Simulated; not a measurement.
# The complex V_N-Be_Ga in GaN (F-43m) at charge 0

How does the lattice of GaN (F-43m) respond to V_N-Be_Ga at charge 0, and which states lie at the filling edge? The model is a cell of 54 host atoms with 1 site emptied and Be put on another atom's site.

Program: an electronic-structure code. Level of theory: plane-wave PAW DFT, r2SCAN; relaxation and single points of a defect supercell. Results are calculated unless marked as measured.

## 1. Starting point

The cell holds 53 atoms: 26 Ga, 26 N and 1 Be. Its edges and angles: a = 9.542 Å, b = 9.542 Å, c = 9.542 Å, α = 60.0°, β = 60.0°, γ = 60.0°. It derives from GaN (space group F-43m). Nearest the centre at fractional (0.375, 0.542, 0.375): Be32 at 0.97 Å, N16 at 2.45 Å, N31 at 2.45 Å, Ga44 at 2.45 Å, N33 at 2.45 Å, Ga28 at 2.45 Å, Ga27 at 2.45 Å, N26 at 3.33 Å.

As a file:

```xyz
53
Lattice="0.0000 6.7473 6.7473 6.7473 0.0000 6.7473 6.7473 6.7473 0.0000" Properties=species:S:1:pos:R:3 pbc="T T T"
Ga    0.0000    0.0000    0.0000
N     1.1245    1.1245    1.1245
Ga    2.2491    2.2491    0.0000
N     3.3736    3.3736    1.1245
Ga    4.4982    4.4982    0.0000
N     5.6227    5.6227    1.1245
Ga    2.2491    0.0000    2.2491
N     3.3736    1.1245    3.3736
Ga    4.4982    2.2491    2.2491
N     5.6227    3.3736    3.3736
Ga    6.7473    4.4982    2.2491
N     7.8718    5.6227    3.3736
Ga    4.4982    0.0000    4.4982
N     5.6227    1.1245    5.6227
Ga    6.7473    2.2491    4.4982
N     7.8718    3.3736    5.6227
Ga    8.9964    4.4982    4.4982
N    10.1209    5.6227    5.6227
Ga    0.0000    2.2491    2.2491
N     1.1245    3.3736    3.3736
Ga    2.2491    4.4982    2.2491
N     3.3736    5.6227    3.3736
Ga    4.4982    6.7473    2.2491
N     5.6227    7.8718    3.3736
Ga    2.2491    2.2491    4.4982
N     3.3736    3.3736    5.6227
Ga    4.4982    4.4982    4.4982
Ga    6.7473    6.7473    4.4982
N     7.8718    7.8718    5.6227
Ga    4.4982    2.2491    6.7473
N     5.6227    3.3736    7.8718
Be    6.7473    4.4982    6.7473
N     7.8718    5.6227    7.8718
Ga    8.9964    6.7473    6.7473
N    10.1209    7.8718    7.8718
Ga    0.0000    4.4982    4.4982
N     1.1245    5.6227    5.6227
Ga    2.2491    6.7473    4.4982
N     3.3736    7.8718    5.6227
Ga    4.4982    8.9964    4.4982
N     5.6227   10.1209    5.6227
Ga    2.2491    4.4982    6.7473
N     3.3736    5.6227    7.8718
Ga    4.4982    6.7473    6.7473
N     5.6227    7.8718    7.8718
Ga    6.7473    8.9964    6.7473
N     7.8718   10.1209    7.8718
Ga    4.4982    4.4982    8.9964
N     5.6227    5.6227   10.1209
Ga    6.7473    6.7473    8.9964
N     7.8718    7.8718   10.1209
Ga    8.9964    8.9964    8.9964
N    10.1209   10.1209   10.1209
```

Known beforehand: the electronic dielectric constant, 6.00, and the static one, 10.56, computed on the host (DFPT, PBEsol, on the r2SCAN cell), and a cell off the functional's own equilibrium shifts the ionic part.

The cell's shortest repeat is 9.5 Å.

## 2. Relaxation, r2SCAN

Random displacements of about 0.05 Å break the site symmetry at the start, so that the relaxation can reach a distorted minimum if there is one. Forces are taken on a 2×2×2 shifted mesh.

The input, q0.relax/input.yaml:

```yaml
crystal:
  lattice:
    - [0.0, 2.24909694, 2.24909694]
    - [2.24909694, 0.0, 2.24909694]
    - [2.24909694, 2.24909694, 0.0]
  atoms:
    - { symbol: Ga, position: [0.0, 0.0, 0.0] }
    - { symbol: "N", position: [0.25, 0.25, 0.25] }
  supercell: [3, 3, 3]
  defects: [{ vacancy: 27 }, { substitution: { at: 32, symbol: Be } }]
basis:
  ecutwfc: 500
  xc_grid: 2
hamiltonian:
  xc: r2scan
  pseudopotentials: { kind: paw, paw: { folder: soft_1 } }
kpoints:
  mp_grid: { grid: [2, 2, 2], shift: [0.5, 0.5, 0.5] }
scf:
  occupations: { method: fixed }
  max_iter: 80
output:
  forces: true
  charged_corrections:
    epsilon: 6.0
    static_epsilon: 10.56
    defect_position: [0.375, 0.541667, 0.375]
relax:
  f_tol: 0.02
  max_steps: 80
  random_displacement: { amplitude: 0.05, seed: 8908 }
checkpoint:
  write: "../q0.relax.run"
  compress: false
  write_wavefunctions: true
  write_every: 100000
```

Started as:

```console
dft run input.yaml --threads 8 --pin off --max-ram 15073MiB --backend cpu --events-out ev --progress --plain --runs-dir out
```

Numbers of over 12 decimals in the logs are rounded to 6 here.

The log of the run:

```text
[... repeated set-up lines and file paths are left out, and long positions are rounded to six places ...]
Engine: dft, aarch64-unknown-linux-gnu
Pseudopotentials: kind: paw
Pseudopotential: Ga, paw, valence charge 13, recommended cutoff 500 eV (meta_gga), soft_1/Ga.paw
Pseudopotential: N, paw, valence charge 5, recommended cutoff 500 eV (meta_gga), soft_1/N.paw
Pseudopotential: Be, paw, valence charge 2, recommended cutoff 500 eV (meta_gga), soft_1/Be.paw
Functional definition: r2SCAN
  parameter k0 = 0.174
  parameter k1 = 0.065
  parameter a1 = 4.9479
  exchange = r2scan_x(k0 = k0, k1 = k1, a1 = a1)
  correlation = r2scan_c
Crystal: 53 atoms, lattice volume = 614.353 Å³
Basis set: ecut = 500 eV, 15593 PW (Γ), exchange–correlation on 144×144×144 points (8 copies of the dense FFT grid, shifted against one another)
Bands: 288, of which v1, the nominal top of the filled ones, is band 235 counted from 1 (234 counted from 0)
Symmetry: 1 space group operations
k-points: 4 of 8 (time reversal used)
Non-local potential: Ga, projectors of the file, l = 0: 2, l = 1: 2, l = 2: 3, l = 3: 1
Non-local potential: N, projectors of the file, l = 0: 2, l = 1: 2, l = 2: 1
Non-local potential: Be, projectors of the file, l = 0: 2, l = 1: 2, l = 2: 1
PAW form: soft (Blöchl's): semilocal exchange-correlation on the pseudo side does not see the compensation charge
PAW frozen core: Ga, regenerated for the run's functional (the file was generated under x = pbe(κ = 0.804, μ = 0.219515), c = pbe(β = 0.066725))
PAW frozen core: N, regenerated for the run's functional (the file was generated under x = pbe(κ = 0.804, μ = 0.219515), c = pbe(β = 0.066725))
PAW frozen core: Be, regenerated for the run's functional (the file was generated under x = pbe(κ = 0.804, μ = 0.219515), c = pbe(β = 0.066725))
PAW one-centre angular grid: Ga, 590 points (default); XC on 160 Gauss nodes
PAW one-centre angular grid: N, 302 points (default); XC on 160 Gauss nodes
PAW one-centre angular grid: Be, 302 points (default); XC on 224 Gauss nodes
Initial density: superposition of atomic densities (chi_scale 0.1, normalization cell, long waves kept (reshape's long-wave potential 0.19 eV rms))
Initial wavefunctions: pseudopotential atomic-orbital guess
Functional: x = r2scan, c = r2scan; τ floored in thin density (d = 2e-4 eV/Å³)
SCF iter   1: F=—  HF=-108687.963339 eV  |F-HF|=—  |Δ(HF+E_count)|=         —  Δρ=1.13e-1  dr2=6.38e1  dr2_τ=7.32e0  ethr=3.10e-3  ⟨swp⟩=4.0  Hψ=3050  notcnv=0  defer=202
preconditioner: auto → Resta (q_TF=auto, 2.609 Å⁻¹)  ε∞=4.4  [insulator: Δε(μ)=2.681 eV  Ē_g=17.684 eV  n_scr=168 (ndim 8)  ℏωp=32.5 eV  f_vac=0.000  ε∞_Penn≈4.4]
SCF iter   2: F=—  HF=-108674.891710 eV  |F-HF|=—  |Δ(HF+E_count)|=    1.31e1  Δρ=5.03e-2  dr2=8.53e0  dr2_τ=9.80e-1  ethr=3.10e-3  ⟨swp⟩=2.2  Hψ=2220  notcnv=0  defer=203
SCF iter   3: F=—  HF=-108675.869172 eV  |F-HF|=—  |Δ(HF+E_count)|=   9.77e-1  Δρ=1.78e-2  dr2=1.46e0  dr2_τ=9.93e-2  ethr=1.81e-3  ⟨swp⟩=2.0  Hψ=972  notcnv=0  defer=203
SCF iter   4: F=—  HF=-108675.807120 eV  |F-HF|=—  |Δ(HF+E_count)|=   6.21e-2  Δρ=3.50e-3  dr2=5.25e-2  dr2_τ=3.58e-3  ethr=3.10e-4  ⟨swp⟩=2.8  Hψ=1742  notcnv=0  defer=203
SCF iter   5: F=—  HF=-108675.844582 eV  |F-HF|=—  |Δ(HF+E_count)|=   3.75e-2  Δρ=2.37e-3  dr2=2.91e-2  dr2_τ=3.35e-3  ethr=1.12e-5  ⟨swp⟩=3.0  Hψ=1913  notcnv=0  defer=204
SCF iter   6: F=—  HF=-108675.834420 eV  |F-HF|=—  |Δ(HF+E_count)|=   1.02e-2  Δρ=3.00e-4  dr2=5.58e-4  dr2_τ=1.77e-5  ethr=6.19e-6  ⟨swp⟩=2.0  Hψ=1884  notcnv=0  defer=204
SCF iter   7: F=—  HF=-108675.834699 eV  |F-HF|=—  |Δ(HF+E_count)|=   2.79e-4  Δρ=1.28e-4  dr2=8.06e-5  dr2_τ=1.17e-5  ethr=1.19e-7  ⟨swp⟩=2.0  Hψ=2118  notcnv=0  defer=202
SCF iter   8: F=—  HF=-108675.834708 eV  |F-HF|=—  |Δ(HF+E_count)|=   8.95e-6  Δρ=5.75e-5  dr2=1.74e-5  dr2_τ=1.22e-6  ethr=1.71e-8  ⟨swp⟩=2.0  Hψ=1902  notcnv=0  defer=202
SCF iter   9: F=-108675.834715 eV  HF=-108675.834716 eV  |F-HF|=8.13e-7  |Δ(HF+E_count)|=   8.47e-6  Δρ=1.96e-5  dr2=2.43e-6  dr2_τ=1.94e-7  ethr=2.13e-9  ⟨swp⟩=3.8  Hψ=3078  notcnv=0
SCF 1 converged in 9 iterations: F = -108675.834715 eV  dr2 = 2.43e-6
  greatest PAW one-centre occupation: 0.994 electrons in one spin orbital (limit 2), on the Ga atom at site 2 (counted from 0), in its partial waves of l = 2
relax step   1: F+E_penalty+E_count = -108675.83471537 eV  Δ(F+E_penalty+E_count) = +0.000e0 eV  max|allowed force component| = 2.040e0 eV/Å  Δτ_max = 0.0000 Å  (9 SCF iters, dr2 threshold 1.00e-5 eV, accepted)
[... the SCF cycles and remarks between the steps are left out from here to the last step ...]
relax step   2: F+E_penalty+E_count = -108677.44569960 eV  Δ(F+E_penalty+E_count) = -1.611e0 eV  max|allowed force component| = 1.135e0 eV/Å  Δτ_max = 0.1994 Å  (6 SCF iters, dr2 threshold 1.00e-4 eV, accepted)
relax step   3: F+E_penalty+E_count = -108678.25157476 eV  Δ(F+E_penalty+E_count) = -8.059e-1 eV  max|allowed force component| = 2.271e-1 eV/Å  Δτ_max = 0.1991 Å  (6 SCF iters, dr2 threshold 8.05e-5 eV, accepted)
relax step   4: F+E_penalty+E_count = -108678.29858683 eV  Δ(F+E_penalty+E_count) = -4.701e-2 eV  max|allowed force component| = 7.519e-2 eV/Å  Δτ_max = 0.0844 Å  (6 SCF iters, dr2 threshold 3.22e-6 eV, accepted)
relax step   5: F+E_penalty+E_count = -108678.30114187 eV  Δ(F+E_penalty+E_count) = -2.555e-3 eV  max|allowed force component| = 4.553e-2 eV/Å  Δτ_max = 0.0195 Å  (7 SCF iters, accepted)
relax step   6: F+E_penalty+E_count = -108678.30147283 eV  Δ(F+E_penalty+E_count) = -3.310e-4 eV  max|allowed force component| = 3.441e-2 eV/Å  Δτ_max = 0.0104 Å  (7 SCF iters, accepted)
relax step   7: F+E_penalty+E_count = -108678.30183677 eV  Δ(F+E_penalty+E_count) = -3.639e-4 eV  max|allowed force component| = 1.362e-3 eV/Å  Δτ_max = 0.0047 Å  (5 SCF iters, dr2 threshold 4.34e-7 eV, accepted)
iter 1 solved again at ethr=3.80e-11 eV; its pass at ethr=3.10e-3 eV (dr2=1.78e-7 eV) is discarded
SCF iter   1: F=—  HF=-108678.301837 eV  |F-HF|=—  |Δ(HF+E_count)|=         —  Δρ=4.01e-6  dr2=1.78e-7  dr2_τ=4.08e-9  ethr=3.80e-11  ⟨swp⟩=1.0  Hψ=2912  notcnv=0  defer=188
SCF iter   2: F=-108678.301837 eV  HF=-108678.301837 eV  |F-HF|=1.18e-8  |Δ(HF+E_count)|=   5.53e-9  Δρ=2.56e-6  dr2=7.48e-8  dr2_τ=7.21e-10  ethr=2.13e-11  ⟨swp⟩=2.0  Hψ=3132  notcnv=0
SCF 8 converged in 2 iterations: F = -108678.301837 eV  dr2 = 7.48e-8
relax step   8: F+E_penalty+E_count = -108678.30183681 eV  Δ(F+E_penalty+E_count) = -4.082e-8 eV  max|allowed force component| = 1.370e-3 eV/Å  Δτ_max = 0.0000 Å  (2 SCF iters, accepted)
NSCF: frozen V_eff on 4 k-points
the band table was solved once a step of the walk had ended and its energy, with any forces and stress, was formed, with the checks that follow a solve (4561 applications of the Hamiltonian). They found nothing against the state; [...]
iter 1 solved again at ethr=1.59e-11 eV; its pass at ethr=3.10e-3 eV (dr2=7.48e-8 eV) is discarded
SCF iter   1: F=—  HF=-108678.301837 eV  |F-HF|=—  |Δ(HF+E_count)|=         —  Δρ=2.56e-6  dr2=7.48e-8  dr2_τ=7.21e-10  ethr=1.59e-11  ⟨swp⟩=1.0  Hψ=3208  notcnv=0
SCF iter   2: F=-108678.301837 eV  HF=-108678.301837 eV  |F-HF|=2.72e-9  |Δ(HF+E_count)|=   2.11e-9  Δρ=1.71e-6  dr2=3.36e-8  dr2_τ=2.62e-10  ethr=1.59e-11  ⟨swp⟩=3.0  Hψ=2984  notcnv=0
SCF 9 converged in 2 iterations: F = -108678.301837 eV  dr2 = 3.36e-8
NSCF: frozen V_eff on 4 k-points
the band table was solved once a step of the walk had ended and its energy, with any forces and stress, was formed, with the checks that follow a solve (3492 applications of the Hamiltonian). They found nothing against the state; [...]
SCF converged after 2 iterations
Free energy (F): -108678.301837 eV
Harris-Foulkes:  -108678.301837 eV  (|F-HF|=2.72e-9)
Internal energy: -108678.301837 eV  (E = F + TS)
E sigma→0 (E₀):  -108678.301837 eV
Fermi energy:    9.200907 eV
--- Per-component energies (eV) ---
  E_band       = -561.769299
  E_kinetic    = 6258.343361
  E_local      = -38228.852388  (includes V_loc(G=0)·N_el)
  E_nonlocal   = -1380.092113
  E_hartree    = 23994.688058
  E_xc         = -3026.004370
  E_vxc        = -3655.361007  (∫ρ·V_xc dr)
  E_paw        = -55730.178268  (= ΣΔE_a)
  E_vpaw       = -11744.751505  (= ΣTr[D̂ρ^β])
  E_aug_tail   = 0.000496  (compensation charges beyond the density's cutoff)
  E_vtau       = 199.569502  (kinetic-family band-sum trace: ∫τ·v_τ [+ j·A + Jᵃ·Aᵃ] dr)
  E_ewald      = -40548.446201
  E_core_change = -17.760411  (= ΣΔE_core)
  E_smearing   = -0.000000  (= −TS)
  E_closure    = -0.000000  (closes the sum)
  Σ components = -108678.301837   (vs F -108678.301837, Δ=0.00e0)
--- Forces (eV/Å), atoms counted from 1 ---
  atom   1  Ga    -0.00009462    -0.00031033     0.00037344
  atom   2  N     -0.00040995     0.00041316    -0.00039970
  [... 7 atoms left out ...]
  atom  10  N     -0.00085155     0.00092921     0.00055151
  [... 5 atoms left out ...]
  atom  16  N     -0.00016611     0.00047159     0.00020946
  [... 9 atoms left out ...]
  atom  26  N      0.00047127     0.00097568    -0.00055140
  atom  27  Ga    -0.00109343    -0.00094056    -0.00108722
  atom  28  Ga    -0.00023902     0.00038334    -0.00061673
  [... 2 atoms left out ...]
  atom  31  N      0.00020028     0.00027452    -0.00010842
  atom  32  Be     0.00055898    -0.00080464     0.00095931
  atom  33  N     -0.00042314    -0.00036905    -0.00080186
  [... 10 atoms left out ...]
  atom  44  Ga    -0.00098567     0.00069024     0.00104878
  [... 3 atoms left out ...]
  atom  48  Ga    -0.00017997    -0.00075328     0.00016001
  [... 5 atoms left out ...]
  max |Σ_I F_I| component: 2.64e-3 eV/Å
--- Band table (eV) ---
  k-point 0: bands = ["-7.5411", "-7.0914", "-6.9352", "-6.9176", [... 280 left out ...] "18.3311", "18.5624", "18.7195", "19.0009"]
  k-point 1: bands = ["-7.3676", "-7.2079", "-7.0798", "-6.9818", [... 280 left out ...] "18.1520", "18.4535", "18.6470", "18.6948"]
  [... further k-points left out ...]
--- Relaxed structure (8 steps of the walk, 8 accepted, 0 SCFs on fresh bases) ---
  F+E_penalty+E_count = -108678.30183681 eV   max|allowed force component| = 1.370e-3 eV/Å
  atoms:
    - { symbol: Ga, position: [-0.001019, 0.000892, -1.2914588388577625e-5] }
    - { symbol: N, position: [0.081232, 0.086609, 0.082239] }
    [... 7 atoms left out ...]
    - { symbol: N, position: [0.086359, 0.416926, 0.416522] }
    [... 5 atoms left out ...]
    - { symbol: N, position: [0.098539, 0.749098, 0.409270] }
    [... 9 atoms left out ...]
    - { symbol: N, position: [0.415517, 0.416930, 0.087362] }
    - { symbol: Ga, position: [0.337989, 0.330137, 0.338988] }
    - { symbol: Ga, position: [0.337992, 0.330175, 0.659101] }
    [... 2 atoms left out ...]
    - { symbol: N, position: [0.408263, 0.749100, 0.099545] }
    - { symbol: Be, position: [0.313895, 0.722370, 0.314906] }
    - { symbol: N, position: [0.408257, 0.748970, 0.409259] }
    [... 10 atoms left out ...]
    - { symbol: Ga, position: [0.658038, 0.330175, 0.339020] }
    [... 3 atoms left out ...]
    - { symbol: Ga, position: [0.659468, 0.668219, 0.005717] }
    [... 5 atoms left out ...]
```

It took 3.1 min on 8 threads of Arm Neoverse V2, shared host; peak memory 5.2 GiB; 24 min of CPU time.

Relaxation path:

| step | energy less that of the first step (eV) | largest force component (eV/Å) |
| --- | --- | --- |
| 1 | 0.0000 | 2.0405 |
| 2 | -1.6110 | 1.1347 |
| 3 | -2.4169 | 0.2271 |
| 4 | -2.4639 | 0.0752 |
| 5 | -2.4664 | 0.0455 |
| 6 | -2.4668 | 0.0344 |
| 7 | -2.4671 | 0.0014 |
| 8 | -2.4671 | 0.0014 |

The atoms that moved most (Å, from the sites as typed, ahead of the random displacement, the mean shift of all atoms taken out):

```
atom      dx      dy      dz  length
Be32   0.246  -0.247   0.246   0.427
 N33  -0.062  -0.098  -0.062   0.132
 N16  -0.061   0.061   0.098   0.131
 N31   0.098   0.061  -0.061   0.131
Ga27   0.012   0.078   0.012   0.080
Ga44   0.012  -0.011  -0.078   0.080
Ga28  -0.077  -0.011   0.012   0.079
Ga48   0.044  -0.002  -0.036   0.057
```

The largest force component ends at 0.0014 eV/Å, within the tolerance of 0.02 eV/Å. The energy fell by 2.47 eV, counted from the randomly displaced start.

The atoms nearest to the centre after the run:

| atom | distance (Å) |
| --- | --- |
| Be32 | 1.408 |
| N33 | 2.345 |
| N31 | 2.349 |
| N16 | 2.355 |
| Ga44 | 2.408 |
| Ga28 | 2.415 |
| Ga27 | 2.418 |
| Ga50 | 3.269 |
| Ga48 | 3.271 |
| Ga34 | 3.274 |
| Ga30 | 3.278 |
| Ga17 | 3.280 |
| Ga15 | 3.283 |
| N45 | 3.284 |
| N43 | 3.286 |
| N29 | 3.289 |

[end of part 1 of 2]

[Logs are printed without paths, hosts, clocks, repeated set-up lines and the standing remarks that a program may print on its own settings, such as how far it seeks lower states.]

[Hosts, paths, dates, database ids (printed as entryN), source tags and the programs' standing remarks are cut or masked in the printed files.]

[A defect's name tells the site on which it was built; relaxed atoms can leave that site.]

[For some hosts the program warned that the k-mesh of the response run may be too coarse for force constants and the static dielectric constant; such warnings are not shown here.]
